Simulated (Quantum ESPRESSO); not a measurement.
# BAs under biaxial strain, [001] free, part 2 of 3

How do the gap, the valleys and the masses of BAs change in a film strained to its substrate, grown along [001]? The cell was relaxed beforehand at this level; its volume lies 2.0 % over that of the starting entry.

Quantum ESPRESSO 7.5; DFT PBE, scalar-relativistic, plane waves, PseudoDojo norm-conserving pseudopotentials, table sr-pbe-0.4.1-standard.

So far, gap (eV): step 4 (band edges, strain +0 %) 1.21; step 6 (strain -0.005) 1.15; step 8 (strain 0.005) 1.11.

**9. Cell, strain -1 %**

The cell differs from the one that the last finished run ended in (a 3.405 → 3.392 Å, b 3.405 → 3.392 Å, c 3.417 → 3.366 Å, α 59.9 → 60.2°, β 59.9 → 60.2°, γ 60.2 → 59.5°).

scf.in

```
&control
   calculation = 'scf'
   prefix = 'x'
   outdir = './tmp'
   pseudo_dir = './pseudo'
   tprnfor = .true.
   tstress = .true.
/
&system
   ibrav = 0
   nat = 2
   ntyp = 2
   ecutwfc = 84.0
   occupations = 'smearing'
   smearing = 'gaussian'
   degauss = 0.001
/
&electrons
   conv_thr = 1.0d-10
   mixing_beta = 0.7
   electron_maxstep = 100
/
ATOMIC_SPECIES
 B      10.8100  B.upf
 As     74.9216  As.upf
CELL_PARAMETERS angstrom
     0.000000000    2.380342889    2.416013810
     2.380342889    0.000000000    2.416013810
     2.380342889    2.380342889    0.000000000
ATOMIC_POSITIONS crystal
 B      0.000000000   0.000000000   0.000000000
 As     0.750000000   0.750000000   0.750000000
K_POINTS automatic
 8 8 8 0 0 0
```

The run is started by

```bash
OMP_NUM_THREADS=1 mpirun -n 4 pw.x -nk 4 -in scf.in > scf.out
```

Output:

```text
[banner, memory and clock lines left out]
Program PWSCF v.7.5

     Message from routine setup:
     using ibrav=0 with symmetry is DISCOURAGED, use correct ibrav instead

     G-vector sticks info

     bravais-lattice index     =            0
     lattice parameter (alat)  =       6.4093  a.u.
     unit-cell volume          =     184.7588 (a.u.)^3
     number of atoms/cell      =            2
     number of atomic types    =            2
[...]
Total force =     0.000000     Total SCF correction =     0.000000

     Computing stress (Cartesian axis) and pressure

          total   stress  (Ry/bohr**3)                   (kbar)     P=       20.91
   0.00021330   0.00000000   0.00000000           31.38        0.00        0.00
   0.00000000   0.00021330  -0.00000000            0.00       31.38       -0.00
   0.00000000  -0.00000000  -0.00000012            0.00       -0.00       -0.02

     XML data file, charge density, pseudopotentials, collected wavefunctions
[key lines of the parts left out:]
!    total energy              =    -218.01874948 Ry
the Fermi energy is    11.6886 ev
convergence has been achieved in   8 iterations
```

Elapsed: 5.5 s, on 4 MPI ranks of INTEL XEON PLATINUM 8581C at 2.30GHz (Emerald Rapids), shared host; peak memory 0.12 GiB; 21 s of CPU time.

With a free strain of +0.48 %, built into this cell, the stress on the free axis is gone.

**10. Band edges, strain -1 %**

bands.in

```
&control
  verbosity = 'high'
   calculation = 'bands'
   prefix = 'x'
   outdir = './tmp'
   pseudo_dir = './pseudo'
/
&system
  nbnd = 17
   ibrav = 0
   nat = 2
   ntyp = 2
   ecutwfc = 84.0
   occupations = 'smearing'
   smearing = 'gaussian'
   degauss = 0.001
/
&electrons
  diago_full_acc = .true.
  diago_thr_init = 1.0d-9
   conv_thr = 1.0d-10
   mixing_beta = 0.7
   electron_maxstep = 100
/
ATOMIC_SPECIES
 B      10.8100  B.upf
 As     74.9216  As.upf
CELL_PARAMETERS angstrom
     0.000000000    2.380342889    2.416013810
     2.380342889    0.000000000    2.416013810
     2.380342889    2.380342889    0.000000000
ATOMIC_POSITIONS crystal
 B      0.000000000   0.000000000   0.000000000
 As     0.750000000   0.750000000   0.750000000
K_POINTS crystal
 212
   0.000000000  0.398721691  0.398721691 1
   0.000000000  0.413875425  0.413875425 1
   0.015153733  0.398721691  0.413875425 1
   0.015380822  0.414102513  0.398721691 1
   0.010715308  0.409436999  0.420152307 1
  -0.010715308  0.409436999  0.398721691 1
   0.010875883  0.420312882  0.409436999 1
  -0.010875883  0.398561116  0.409436999 1
      [... 204 more points cut here ...]
```

The run is started by

```bash
OMP_NUM_THREADS=1 mpirun -n 4 pw.x -nk 4 -in bands.in > bands.out
```

Output:

```text
[banner, memory and clock lines left out]
Program PWSCF v.7.5

     Atomic positions and unit cell read from directory:
     ./tmp/x.save/

     Message from routine setup:
     using ibrav=0 with symmetry is DISCOURAGED, use correct ibrav instead

     G-vector sticks info

     bravais-lattice index     =            0
     lattice parameter (alat)  =       6.4093  a.u.
     unit-cell volume          =     184.7588 (a.u.)^3
     number of atoms/cell      =            2
     number of atomic types    =            2
     number of electrons       =        18.00
[...]
k = 0.5897-0.0000-0.0000 (  2405 PWs)   bands (ev):

   -24.6393 -24.6216 -24.6207 -24.6205 -24.6104  -0.6382   3.7650   7.3240
[...]
29.9650

          k = 0.5681 0.0216-0.0000 (  2405 PWs)   bands (ev):

[...]
30.2911

          k = 0.5681-0.0000 0.0216 (  2405 PWs)   bands (ev):

[...]
30.2304

     [... levels at further points cut ...]
          k = 0.0348-0.0348-0.0249 (  2412 PWs)   bands (ev):

   -24.6357 -24.6344 -24.6343 -24.6161 -24.6159  -4.0533  10.9151  11.1404
    11.2680  14.5901  14.5941  14.7432  16.0842  20.9940  23.9013  24.1430
    25.5174

     XML data file, pseudopotentials, collected wavefunctions
```

Wall time 13 s (4 MPI ranks); peak memory 0.12 GiB.

Principal masses from central differences at 0.008 and 0.03 1/Å; none where several bands meet, where no mass tensor could be fitted or where the gap at the point is too small for a parabola; 0.04 and 0.08 1/Å away from Γ, extrapolated to zero step, since the plane-wave count jumps with k; further search points (duplicates, points on the flank of a listed extremum, points without a mass tensor) are left out. Band extrema:

| band | point | k1 | k2 | k3 | valleys in the zone | degeneracy | E - E_VBM (eV) | direct gap there (eV) | m1 (m_e) | m2 (m_e) | m3 (m_e) | DOS mass of one valley (m_e) | conductivity mass (m_e) | non-parabolicity (1/eV) |
| --- | --- | --- | --- | --- | --- | --- | --- | --- | --- | --- | --- | --- | --- | --- |
| conduction | (0,0.4,0.4) | 0 | 0.3987 | 0.3987 | 4 | 1 | 1.088 | 4.988 | 0.215 | 0.217 | 1.09 | 0.37 | 0.294 | - |
| conduction | (-0.4,-0.4,0) | -0.3989 | -0.3989 | 0 | 2 | 1 | 1.28 | 5.062 | 0.215 | 0.215 | 1.11 | 0.371 | 0.294 | - |
| valence | Γ | 0 | 0 | 0 | 1 | 2 | 0 | 3.207 | - | - | - | - | - | - |

The gap is 1.088 eV, -126 meV against the first member of the series.

**11. Cell, strain +1 %**

The cell differs from the one that the last finished run ended in (a 3.392 → 3.409 Å, b 3.392 → 3.409 Å, c 3.366 → 3.434 Å, α 60.2 → 59.8°, β 60.2 → 59.8°, γ 59.5 → 60.5°).

scf.in, as its differences from that of step 9:

```diff
@@ -26,5 +26,5 @@
 CELL_PARAMETERS angstrom
-     0.000000000    2.380342889    2.416013810
-     2.380342889    0.000000000    2.416013810
-     2.380342889    2.380342889    0.000000000
+     0.000000000    2.428430625    2.393101934
+     2.428430625    0.000000000    2.393101934
+     2.428430625    2.428430625    0.000000000
 ATOMIC_POSITIONS crystal
```

The run is started by

```bash
OMP_NUM_THREADS=1 mpirun -n 4 pw.x -nk 4 -in scf.in > scf.out
```

Output:

```text
[banner, memory and clock lines left out]
Program PWSCF v.7.5

     Message from routine setup:
     using ibrav=0 with symmetry is DISCOURAGED, use correct ibrav instead

     G-vector sticks info

     bravais-lattice index     =            0
     lattice parameter (alat)  =       6.4429  a.u.
     unit-cell volume          =     190.4755 (a.u.)^3
     number of atoms/cell      =            2
     number of atomic types    =            2
[...]
Total force =     0.000000     Total SCF correction =     0.000000

     Computing stress (Cartesian axis) and pressure

          total   stress  (Ry/bohr**3)                   (kbar)     P=      -19.16
  -0.00019550  -0.00000000  -0.00000000          -28.76       -0.00       -0.00
  -0.00000000  -0.00019550   0.00000000           -0.00      -28.76        0.00
  -0.00000000   0.00000000   0.00000017           -0.00        0.00        0.03

     XML data file, charge density, pseudopotentials, collected wavefunctions
[key lines of the parts left out:]
!    total energy              =    -218.01877815 Ry
the Fermi energy is    11.7138 ev
convergence has been achieved in   8 iterations
```

The job ended after 5.7 s (4 MPI ranks; peak memory 0.12 GiB).

With a free strain of -0.47 %, built into this cell, the stress on the free axis is gone.

**12. Band edges, strain +1 %**

bands.in

```
&control
  verbosity = 'high'
   calculation = 'bands'
   prefix = 'x'
   outdir = './tmp'
   pseudo_dir = './pseudo'
/
&system
  nbnd = 17
   ibrav = 0
   nat = 2
   ntyp = 2
   ecutwfc = 84.0
   occupations = 'smearing'
   smearing = 'gaussian'
   degauss = 0.001
/
&electrons
  diago_full_acc = .true.
  diago_thr_init = 1.0d-9
   conv_thr = 1.0d-10
   mixing_beta = 0.7
   electron_maxstep = 100
/
ATOMIC_SPECIES
 B      10.8100  B.upf
 As     74.9216  As.upf
CELL_PARAMETERS angstrom
     0.000000000    2.428430625    2.393101934
     2.428430625    0.000000000    2.393101934
     2.428430625    2.428430625    0.000000000
ATOMIC_POSITIONS crystal
 B      0.000000000   0.000000000   0.000000000
 As     0.750000000   0.750000000   0.750000000
K_POINTS crystal
 212
   0.000000000  0.397701338  0.397701338 1
   0.000000000  0.413161207  0.413161207 1
   0.015459870  0.397701338  0.413161207 1
   0.015234960  0.412936298  0.397701338 1
   0.010931779  0.408633116  0.419564895 1
  -0.010931779  0.408633116  0.397701338 1
   0.010772744  0.419405860  0.408633116 1
  -0.010772744  0.397860373  0.408633116 1
      [... 204 more points cut here ...]
```

The run is started by

```bash
OMP_NUM_THREADS=1 mpirun -n 4 pw.x -nk 4 -in bands.in > bands.out
```

Output:

```text
[banner, memory and clock lines left out]
Program PWSCF v.7.5

     Atomic positions and unit cell read from directory:
     ./tmp/x.save/

     Message from routine setup:
     using ibrav=0 with symmetry is DISCOURAGED, use correct ibrav instead

     G-vector sticks info

     bravais-lattice index     =            0
     lattice parameter (alat)  =       6.4429  a.u.
     unit-cell volume          =     190.4755 (a.u.)^3
     number of atoms/cell      =            2
     number of atomic types    =            2
     number of electrons       =        18.00
[...]
k = 0.5801 0.0000-0.0000 (  2480 PWs)   bands (ev):

   -25.0778 -25.0615 -25.0607 -25.0606 -25.0525  -1.0350   3.3226   7.0523
[...]
29.2276

          k = 0.5584 0.0217 0.0000 (  2470 PWs)   bands (ev):

[...]
29.4836

          k = 0.5584 0.0000 0.0217 (  2478 PWs)   bands (ev):

[...]
29.5434

     [... levels at further points cut ...]
          k = 0.0247-0.0247-0.0251 (  2470 PWs)   bands (ev):

   -25.0737 -25.0737 -25.0724 -25.0572 -25.0570  -4.2782  10.5494  10.6977
    10.8055  14.0192  14.1166  14.1184  15.1564  20.3081  23.3562  23.7083
    25.0037

     XML data file, pseudopotentials, collected wavefunctions
```

Wall time 15 s (4 MPI ranks); peak memory 0.12 GiB.

Principal masses from central differences at 0.008 and 0.03 1/Å; none where several bands meet, where no mass tensor could be fitted or where the gap at the point is too small for a parabola; 0.04 and 0.08 1/Å away from Γ, extrapolated to zero step, since the plane-wave count jumps with k; further search points (duplicates, points on the flank of a listed extremum, points without a mass tensor) are left out. Band extrema:

| band | point | k1 | k2 | k3 | valleys in the zone | degeneracy | E - E_VBM (eV) | direct gap there (eV) | m1 (m_e) | m2 (m_e) | m3 (m_e) | DOS mass of one valley (m_e) | conductivity mass (m_e) | non-parabolicity (1/eV) |
| --- | --- | --- | --- | --- | --- | --- | --- | --- | --- | --- | --- | --- | --- | --- |
| conduction | (0,0.4,0.4) | 0 | 0.3977 | 0.3977 | 4 | 1 | 1.201 | 4.934 | 0.216 | 0.218 | 1.1 | 0.373 | 0.296 | - |
| conduction | (-0.4,-0.4,0) | -0.3974 | -0.3974 | 0 | 2 | 1 | 1.014 | 4.889 | 0.218 | 0.218 | 1.08 | 0.372 | 0.297 | - |
| valence | Γ | 0 | 0 | 0 | 1 | 1 | 0 | 3.095 | 0.21 | 0.23 | 0.23 | 0.223 | 0.223 | - |

The gap is 1.014 eV, -200 meV against the first member of the series.

**13. Cell, strain -1.5 %**

The cell differs from the one that the last finished run ended in (a 3.409 → 3.387 Å, b 3.409 → 3.387 Å, c 3.434 → 3.349 Å, α 59.8 → 60.4°, β 59.8 → 60.4°, γ 60.5 → 59.3°).

scf.in, as its differences from that of step 11:

```diff
@@ -26,5 +26,5 @@
 CELL_PARAMETERS angstrom
-     0.000000000    2.428430625    2.393101934
-     2.428430625    0.000000000    2.393101934
-     2.428430625    2.428430625    0.000000000
+     0.000000000    2.368320956    2.421735197
+     2.368320956    0.000000000    2.421735197
+     2.368320956    2.368320956    0.000000000
 ATOMIC_POSITIONS crystal
```

The run is started by

```bash
OMP_NUM_THREADS=1 mpirun -n 4 pw.x -nk 4 -in scf.in > scf.out
```

Output:

```text
[banner, memory and clock lines left out]
Program PWSCF v.7.5

     Message from routine setup:
     using ibrav=0 with symmetry is DISCOURAGED, use correct ibrav instead

     G-vector sticks info

     bravais-lattice index     =            0
     lattice parameter (alat)  =       6.4011  a.u.
     unit-cell volume          =     183.3303 (a.u.)^3
     number of atoms/cell      =            2
     number of atomic types    =            2
[...]
Total force =     0.000000     Total SCF correction =     0.000000

     Computing stress (Cartesian axis) and pressure

          total   stress  (Ry/bohr**3)                   (kbar)     P=       31.92
   0.00032561  -0.00000000   0.00000000           47.90       -0.00        0.00
  -0.00000000   0.00032561   0.00000000           -0.00       47.90        0.00
   0.00000000   0.00000000  -0.00000019            0.00        0.00       -0.03

     XML data file, charge density, pseudopotentials, collected wavefunctions
[key lines of the parts left out:]
!    total energy              =    -218.01824703 Ry
the Fermi energy is    11.9039 ev
convergence has been achieved in   8 iterations
```

Run time: 5.7 s. Hardware: 4 MPI ranks; peak memory 0.12 GiB; 22 s of CPU time.

With a free strain of +0.72 %, built into this cell, the stress on the free axis is gone.

**14. Band edges, strain -1.5 %**

bands.in

```
&control
  verbosity = 'high'
   calculation = 'bands'
   prefix = 'x'
   outdir = './tmp'
   pseudo_dir = './pseudo'
/
&system
  nbnd = 17
   ibrav = 0
   nat = 2
   ntyp = 2
   ecutwfc = 84.0
   occupations = 'smearing'
   smearing = 'gaussian'
   degauss = 0.001
/
&electrons
  diago_full_acc = .true.
  diago_thr_init = 1.0d-9
   conv_thr = 1.0d-10
   mixing_beta = 0.7
   electron_maxstep = 100
/
ATOMIC_SPECIES
 B      10.8100  B.upf
 As     74.9216  As.upf
CELL_PARAMETERS angstrom
     0.000000000    2.368320956    2.421735197
     2.368320956    0.000000000    2.421735197
     2.368320956    2.368320956    0.000000000
ATOMIC_POSITIONS crystal
 B      0.000000000   0.000000000   0.000000000
 As     0.750000000   0.750000000   0.750000000
K_POINTS crystal
 212
   0.000000000  0.399033341  0.399033341 1
   0.000000000  0.414110540  0.414110540 1
   0.015077199  0.399033341  0.414110540 1
   0.015417245  0.414450586  0.399033341 1
   0.010661190  0.409694531  0.420355721 1
  -0.010661190  0.409694531  0.399033341 1
   0.010901639  0.420596169  0.409694531 1
  -0.010901639  0.398792892  0.409694531 1
      [... 204 more points cut here ...]
```

The run is started by

```bash
OMP_NUM_THREADS=1 mpirun -n 4 pw.x -nk 4 -in bands.in > bands.out
```

Output:

```text
[banner, memory and clock lines left out]
Program PWSCF v.7.5

     Atomic positions and unit cell read from directory:
     ./tmp/x.save/

     Message from routine setup:
     using ibrav=0 with symmetry is DISCOURAGED, use correct ibrav instead

     G-vector sticks info

     bravais-lattice index     =            0
     lattice parameter (alat)  =       6.4011  a.u.
     unit-cell volume          =     183.3303 (a.u.)^3
     number of atoms/cell      =            2
     number of atomic types    =            2
     number of electrons       =        18.00
[...]
k = 0.5923 0.0000-0.0000 (  2387 PWs)   bands (ev):

   -24.5259 -24.5079 -24.5070 -24.5067 -24.4961  -0.5336   3.8799   7.3887
[...]
30.0569

          k = 0.5707 0.0216-0.0000 (  2390 PWs)   bands (ev):

[...]
30.3860

          k = 0.5707-0.0000 0.0216 (  2387 PWs)   bands (ev):

[...]
30.3303

     [... levels at further points cut ...]
          k = 0.0349-0.0349-0.0249 (  2390 PWs)   bands (ev):

   -24.5228 -24.5208 -24.5207 -24.5021 -24.5019  -3.9979  11.0185  11.2617
    11.4190  14.7106  14.7165  14.9162  16.3011  21.1605  23.9506  24.3937
    25.5901

     XML data file, pseudopotentials, collected wavefunctions
```

Run time: 13 s. Hardware: 4 MPI ranks; peak memory 0.12 GiB; 51 s of CPU time.

Principal masses from central differences at 0.008 and 0.03 1/Å; none where several bands meet, where no mass tensor could be fitted or where the gap at the point is too small for a parabola; 0.04 and 0.08 1/Å away from Γ, extrapolated to zero step, since the plane-wave count jumps with k; further search points (duplicates, points on the flank of a listed extremum, points without a mass tensor) are left out. Band extrema:

| band | point | k1 | k2 | k3 | valleys in the zone | degeneracy | E - E_VBM (eV) | direct gap there (eV) | m1 (m_e) | m2 (m_e) | m3 (m_e) | DOS mass of one valley (m_e) | conductivity mass (m_e) | non-parabolicity (1/eV) |
| --- | --- | --- | --- | --- | --- | --- | --- | --- | --- | --- | --- | --- | --- | --- |
| conduction | (0,0.4,0.4) | 0 | 0.399 | 0.399 | 4 | 1 | 1.023 | 4.995 | 0.214 | 0.217 | 1.09 | 0.37 | 0.294 | - |
| conduction | (-0.4,-0.4,0) | -0.3993 | -0.3993 | 0 | 2 | 1 | 1.313 | 5.106 | 0.214 | 0.214 | 1.12 | 0.371 | 0.293 | - |
| valence | Γ | 0 | 0 | 0 | 1 | 2 | 0 | 3.177 | - | - | - | - | - | - |

The gap is 1.023 eV, -191 meV against the first member of the series.

**15. Cell, strain +1.5 %**

The cell differs from the one that the last finished run ended in (a 3.387 → 3.414 Å, b 3.387 → 3.414 Å, c 3.349 → 3.451 Å, α 60.4 → 59.6°, β 60.4 → 59.6°, γ 59.3 → 60.7°).

scf.in, as its differences from that of step 13:

```diff
@@ -26,5 +26,5 @@
 CELL_PARAMETERS angstrom
-     0.000000000    2.368320956    2.421735197
-     2.368320956    0.000000000    2.421735197
-     2.368320956    2.368320956    0.000000000
+     0.000000000    2.440452558    2.387362997
+     2.440452558    0.000000000    2.387362997
+     2.440452558    2.440452558    0.000000000
 ATOMIC_POSITIONS crystal
```

The run is started by

```bash
OMP_NUM_THREADS=1 mpirun -n 4 pw.x -nk 4 -in scf.in > scf.out
```

Output:

```text
[banner, memory and clock lines left out]
Program PWSCF v.7.5

     Message from routine setup:
     using ibrav=0 with symmetry is DISCOURAGED, use correct ibrav instead

     G-vector sticks info

     bravais-lattice index     =            0
     lattice parameter (alat)  =       6.4515  a.u.
     unit-cell volume          =     191.9048 (a.u.)^3
     number of atoms/cell      =            2
     number of atomic types    =            2
[...]
Total force =     0.000000     Total SCF correction =     0.000000

     Computing stress (Cartesian axis) and pressure

          total   stress  (Ry/bohr**3)                   (kbar)     P=      -28.25
  -0.00028819  -0.00000000   0.00000000          -42.39       -0.00        0.00
   0.00000000  -0.00028819  -0.00000000            0.00      -42.39       -0.00
  -0.00000000  -0.00000000   0.00000024           -0.00       -0.00        0.04

     XML data file, charge density, pseudopotentials, collected wavefunctions
[key lines of the parts left out:]
!    total energy              =    -218.01832171 Ry
the Fermi energy is    11.5670 ev
convergence has been achieved in   8 iterations
```

Elapsed: 5.5 s, on 4 MPI ranks; peak memory 0.12 GiB; 21 s of CPU time.

With a free strain of -0.71 %, built into this cell, the stress on the free axis is gone.

(Part 2 of 3 ends here.)

[Launcher and loader lines and one remark on files are left out of these logs.]

[Logs are printed without paths, hosts, clocks, repeated set-up lines and the standing remarks that a program may print on its own settings, such as how far it seeks lower states.]

[Hosts, paths, dates, database ids (printed as entryN), source tags and the programs' standing remarks are cut or masked in the printed files.]
